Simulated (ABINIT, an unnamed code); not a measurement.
# Converging GW for BN (P6_3/mmc) in ABINIT, part 2 of 2

Aim: raise bands and screening cutoff together for BN (P6_3/mmc) and follow gap.

ABINIT 10.8.3.22 (patched build); PBE and many-body steps on it, plane waves. Known limits of the many-body steps: not at the basis limit; coarse k mesh.

So far. Step 3 (Screening, 3×3×2 mesh, 16 bands, screening to 62.6 eV): Local fields lower ε∞ by 4 %. On a Γ-centred mesh this coarse the value itself is usually too large, while a short band sum pulls it down. Step 4 (16 bands, 62.6 eV): The gap on the mesh goes from 4.69 eV to 6.22 eV, a correction of +1.53 eV.

The database entry behind the starting cell differs from later determinations by our own check (about 0.3 % short, minor phase), so it need not match the best structure at ambient conditions.

**6. 31 bands, 114.3 eV**

This step: G0W0 on PBE, plane waves, norm-conserving pseudopotentials.

Contents of run.abi:

```
acell 3*1.0 Angstrom
rprim 
  2.498240000029 -0.000000000007 0.000000000000
  -1.249120000009 2.163539304779 0.000000000000
  0.000000000000 0.000000000000 6.635700000000
ntypat 2
znucl 5 7
natom 4
typat 1 1 2 2
xred 
  0.333333333333 0.666666666667 0.250000000000
  0.666666666667 0.333333333333 0.750000000000
  0.333333333333 0.666666666667 0.750000000000
  0.666666666667 0.333333333333 0.250000000000
pp_dirpath "pseudos"
pseudos "B.upf, N.upf"
ecut 36
ngkpt 3 3 2
nshiftk 1
shiftk 0 0 0
kptopt 1
chksymbreak 0
istwfk *1
occopt 1
irdwfk 1
optdriver 4
nband 31
gwcalctyp 0
ecutsigx 36
symsigma 1
nkptgw 2
kptgw 
  0.3333333333 0.3333333333 0.5000000000
  0.0000000000 0.0000000000 0.0000000000
bdgw 
  7 10
  7 10
ecuteps 4.2
irdscr 1
ppmodel 1
indata_prefix "in"
outdata_prefix "out"
tmpdata_prefix "tmp"
```

Command:

```
> abinit run.abi > log
```

Numbers of over 12 decimals in the logs are rounded to 6 here.

The program printed:

```text
.Version 10.8.3.22 of ABINIT. v10.8.2 released Aug 2026.

 Symmetries : space group P6_3/m m c (#194); Bravais hP (primitive hexag.)
[... echo of the input left out ...]
== DATASET  1 ==================================================================
-   mpi_nproc: 1, omp_nthreads: -1 (-1 if OMP is not activated)

--- !DatasetInfo
iteration_state: {dtset: 1, }
dimensions: {natom: 4, nkpt: 6, mband: 31, nsppol: 1, nspinor: 1, nspden: 1, mpw: 2505, }
cutoff_energies: {ecut:  36.0, pawecutdg:  -1.0, }
electrons: {nelect:   1.60000000E+01, charge:   0.00000000E+00, occopt:   1.00000000E+00, tsmear:   1.00000000E-02, }

 SIGMA: Calculation of the GW corrections

 Based on a program developped by R.W. Godby, V. Olevano, G. Onida, and L. Reining.
 Incorporated in ABINIT by V. Olevano, G.-M. Rignanese, and M. Torrent.
.Using double precision arithmetic ; gwpc =  8

[... cell and pseudopotentials left out ...]
--------------------------------------------------------------------------------

 ==== K-mesh for the wavefunctions ====
 Number of points in the irreducible wedge :     6
[... list of points left out ...]
 Together with 24 symmetry operations and time-reversal symmetry
 yields    18 points in the full Brillouin Zone.

 ==== Q-mesh for screening function ====
 Number of points in the irreducible wedge :     6
[... list of points left out ...]
 Together with 24 symmetry operations and time-reversal symmetry
 yields    18 points in the full Brillouin Zone.

 vcoul_init : cutoff-mode = AUXILIARY_FUNCTION
 q-points for optical limit:   1
     1)      0.000010    0.000020    0.000030
 setmesh: FFT mesh size selected  =    24x   24x   72
          total number of points  =        41472

 Number of electrons calculated from density =   16.0000; Expected =   16.0000
[...]
number of omega for Sigma on real axis              0
 max omega for Sigma on real axis  [eV]           0.00
 zcut for avoiding poles [eV]                     0.10

 EPSILON^-1 parameters (SCR file):
 dimension of the eps^-1 matrix on file             95
 dimension of the eps^-1 matrix used                95
 number of plane-waves for wavefunctions          2481
 number of bands                                    31
 number of q-points in IBZ                           6
 number of frequencies                               2
 number of real frequencies                          1
 number of imag frequencies                          1

 matrix elements of self-energy operator (all in [eV])

 Perturbative Calculation

--- !SelfEnergy_ee
iteration_state: {dtset: 1, }
kpoint     : [   0.333,    0.333,    0.500, ]
spin       : 1
KS_gap     :    4.686
QP_gap     :    6.270
Delta_QP_KS:    1.583
data: !SigmaeeData |
     Band     E0 <VxcDFT>   SigX SigC(E0)      Z dSigC/dE  Sig(E)    E-E0       E
        7   2.846 -16.653 -19.445   3.019   0.818  -0.222 -16.467   0.186   3.032
        8   2.846 -16.653 -19.445   3.019   0.818  -0.222 -16.467   0.186   3.032
        9   7.533 -10.898  -5.334  -3.470   0.845  -0.183  -9.128   1.769   9.302
[...]
--- !SelfEnergy_ee
iteration_state: {dtset: 1, }
kpoint     : [   0.000,    0.000,    0.000, ]
spin       : 1
KS_gap     :    6.597
QP_gap     :    7.444
Delta_QP_KS:    0.847
data: !SigmaeeData |
     Band     E0 <VxcDFT>   SigX SigC(E0)      Z dSigC/dE  Sig(E)    E-E0       E
[...]
9   8.146  -8.633  -4.490  -3.173   0.866  -0.155  -7.793   0.840   8.986
       10  13.178 -13.714  -7.123  -3.831   0.813  -0.230 -11.470   2.245  15.423

== END DATASET(S) ==============================================================
================================================================================

 -outvars: echo values of variables after computation  --------
           etotal      0.0000000000E+00
            nband          31
             nkpt           6
          spgroup         194
 [... the other variables as echoed above ...]

 Calculation completed.
```

Numbers from this step:

```
G0W0 gap on the points computed              : 5.954 eV
starting gap on the mesh                     : 4.687 eV
k of the valence top                         : 0.3333, 0.3333, 0.5
k of the conduction bottom                   : 0, 0, 0
Z at the valence top                         : 0.818
Z at the conduction bottom                   : 0.866
least direct G0W0 gap on the computed points : 6.27 eV
```

Against G0W0 in ABINIT (3×3×2 mesh, 16 bands, screening to 62.6 eV, Godby-Needs plasmon pole), the gap moves by −0.266 eV.

**7. Screening, 3×3×2 mesh, 66 bands, screening to 176.9 eV**

This step: RPA screening on PBE, plane waves, norm-conserving pseudopotentials.

run.abi, as its differences from that of step 6:

```diff
@@ -25,17 +25,8 @@
 irdwfk 1
-optdriver 4
-nband 31
-gwcalctyp 0
-ecutsigx 36
-symsigma 1
-nkptgw 2
-kptgw 
-  0.3333333333 0.3333333333 0.5000000000
-  0.0000000000 0.0000000000 0.0000000000
-bdgw 
-  7 10
-  7 10
-ecuteps 4.2
-irdscr 1
-ppmodel 1
+optdriver 3
+nband 66
+ecuteps 6.5
+inclvkb 2
+awtr 1
+symchi 1
 indata_prefix "in"
```

Command:

```
> abinit run.abi > log
```

The program printed:

```text
.Version 10.8.3.22 of ABINIT. v10.8.2 released Aug 2026.

 Symmetries : space group P6_3/m m c (#194); Bravais hP (primitive hexag.)
[... echo of the input left out ...]
== DATASET  1 ==================================================================
-   mpi_nproc: 1, omp_nthreads: -1 (-1 if OMP is not activated)

--- !DatasetInfo
iteration_state: {dtset: 1, }
dimensions: {natom: 4, nkpt: 6, mband: 66, nsppol: 1, nspinor: 1, nspden: 1, mpw: 2505, }
cutoff_energies: {ecut:  36.0, pawecutdg:  -1.0, }
[...]
--------------------------------------------------------------------------------
[... chi0 elements left out ...]
 For q-point:  0.000010 0.000020 0.000030
  dielectric constant =   4.7259
  dielectric constant without local fields =   5.0915

  Average fulfillment of the sum rule on Im[epsilon] for q-point    1 :     75.18  [%]
[... wings left out ...]
  q-point number  2        q = ( 0.333333, 0.000000, 0.000000) [r.l.u.]
--------------------------------------------------------------------------------
[... chi0 elements left out ...]
  Average fulfillment of the sum rule on Im[epsilon] for q-point    2 :     77.32  [%]

 [... 4 further q-points ...]
```

Numbers from this step:

| Item | Value |
| --- | --- |
| ε∞ with local fields, on this mesh, along the program's q direction | 4.726 |
| the same without local fields | 5.091 |
| plasma frequency | 24.80 eV |
| plane waves in the screening matrix | 189 |

**8. 66 bands, 176.9 eV**

This step: G0W0 on PBE, plane waves, norm-conserving pseudopotentials.

run.abi, as its differences from that of step 7:

```diff
@@ -25,8 +25,17 @@
 irdwfk 1
-optdriver 3
+optdriver 4
 nband 66
+gwcalctyp 0
+ecutsigx 36
+symsigma 1
+nkptgw 2
+kptgw 
+  0.3333333333 0.3333333333 0.5000000000
+  0.0000000000 0.0000000000 0.0000000000
+bdgw 
+  7 10
+  7 10
 ecuteps 6.5
-inclvkb 2
-awtr 1
-symchi 1
+irdscr 1
+ppmodel 1
 indata_prefix "in"
```

Command:

```
> abinit run.abi > log
```

The program printed:

```text
.Version 10.8.3.22 of ABINIT. v10.8.2 released Aug 2026.

 Symmetries : space group P6_3/m m c (#194); Bravais hP (primitive hexag.)
[... echo of the input left out ...]
== DATASET  1 ==================================================================
-   mpi_nproc: 1, omp_nthreads: -1 (-1 if OMP is not activated)

--- !DatasetInfo
iteration_state: {dtset: 1, }
dimensions: {natom: 4, nkpt: 6, mband: 66, nsppol: 1, nspinor: 1, nspden: 1, mpw: 2505, }
cutoff_energies: {ecut:  36.0, pawecutdg:  -1.0, }
[...]
Band     E0 <VxcDFT>   SigX SigC(E0)      Z dSigC/dE  Sig(E)    E-E0       E
[...]
9   8.146  -8.633  -4.490  -3.421   0.863  -0.159  -8.009   0.623   8.769
       10  13.178 -13.714  -7.123  -4.332   0.818  -0.223 -11.867   1.847  15.025

== END DATASET(S) ==============================================================
================================================================================

 -outvars: echo values of variables after computation  --------
           etotal      0.0000000000E+00
            nband          66
             nkpt           6
          spgroup         194
 [... the other variables as echoed above ...]

 Calculation completed.
```

This step gave:

| Property | Result |
| --- | --- |
| G0W0 gap on the points computed | 6.104 eV |
| starting gap on the mesh | 4.687 eV |
| k of the valence top | 0.3333, 0.3333, 0.5 |
| k of the conduction bottom | 0, 0, 0 |
| least direct G0W0 gap on the computed points | 6.235 eV |

Against G0W0 in ABINIT (3×3×2 mesh, 31 bands, screening to 114.3 eV, Godby-Needs plasmon pole), the gap moves by +0.150 eV.

**9. The runs together**

```csv
run,mesh,bands,screening cutoff (eV),DFT gap (eV),gap on the mesh (eV),direct (eV),ε∞ used
"16 bands, 62.6 eV",3×3×2,16,62.6,4.687,6.220,6.678,4.66
"31 bands, 114.3 eV",3×3×2,31,114.3,4.687,5.954,6.270,4.75
"66 bands, 176.9 eV",3×3×2,66,176.9,4.687,6.104,6.235,4.73
```

**10. Summary of results**

```json
{"16 bands, 62.6 eV": "6.220 eV", "31 bands, 114.3 eV": "5.954 eV", "66 bands, 176.9 eV": "6.104 eV", "known limits": "not at the basis limit; coarse k mesh"}
```

From the first rung to the last the gap moves by −0.12 eV. The gap turns back along the series, so no limit is drawn from it. In the G0W0 runs levels were corrected at 2 k points alone, so a gap called «on the mesh» is the least over those, and an edge elsewhere would be missed. A denser mesh or path gives a starting gap of 4.30 eV: the GW mesh misses a band edge, so its gaps are not the fundamental one. The 3×3×2 mesh is coarse for this cell, which bears on the long-range parts of exchange and screening.

[Paths, hosts, dates, memory and timing lines, banners, echoed tables and standing remarks are left out of the program output.]

[Logs are printed without paths, hosts, clocks, repeated set-up lines and the standing remarks that a program may print on its own settings, such as how far it seeks lower states.]

[Runs of the session that timed out or met a known fault of the program may be left out.]

[Hosts, paths, dates, database ids (printed as entryN), source tags and the programs' standing remarks are cut or masked in the printed files.]

[G0W0 gaps are taken among the corrected bands and points alone; a level outside them can change the order at an edge.]

[Where the unnamed code stands beside ABINIT at settings called matched, ABINIT's density can come from a denser mesh and the files from another edition; pairs whose starting gaps differed by over 0.03 eV were left out, so agreement reads better than it is.]
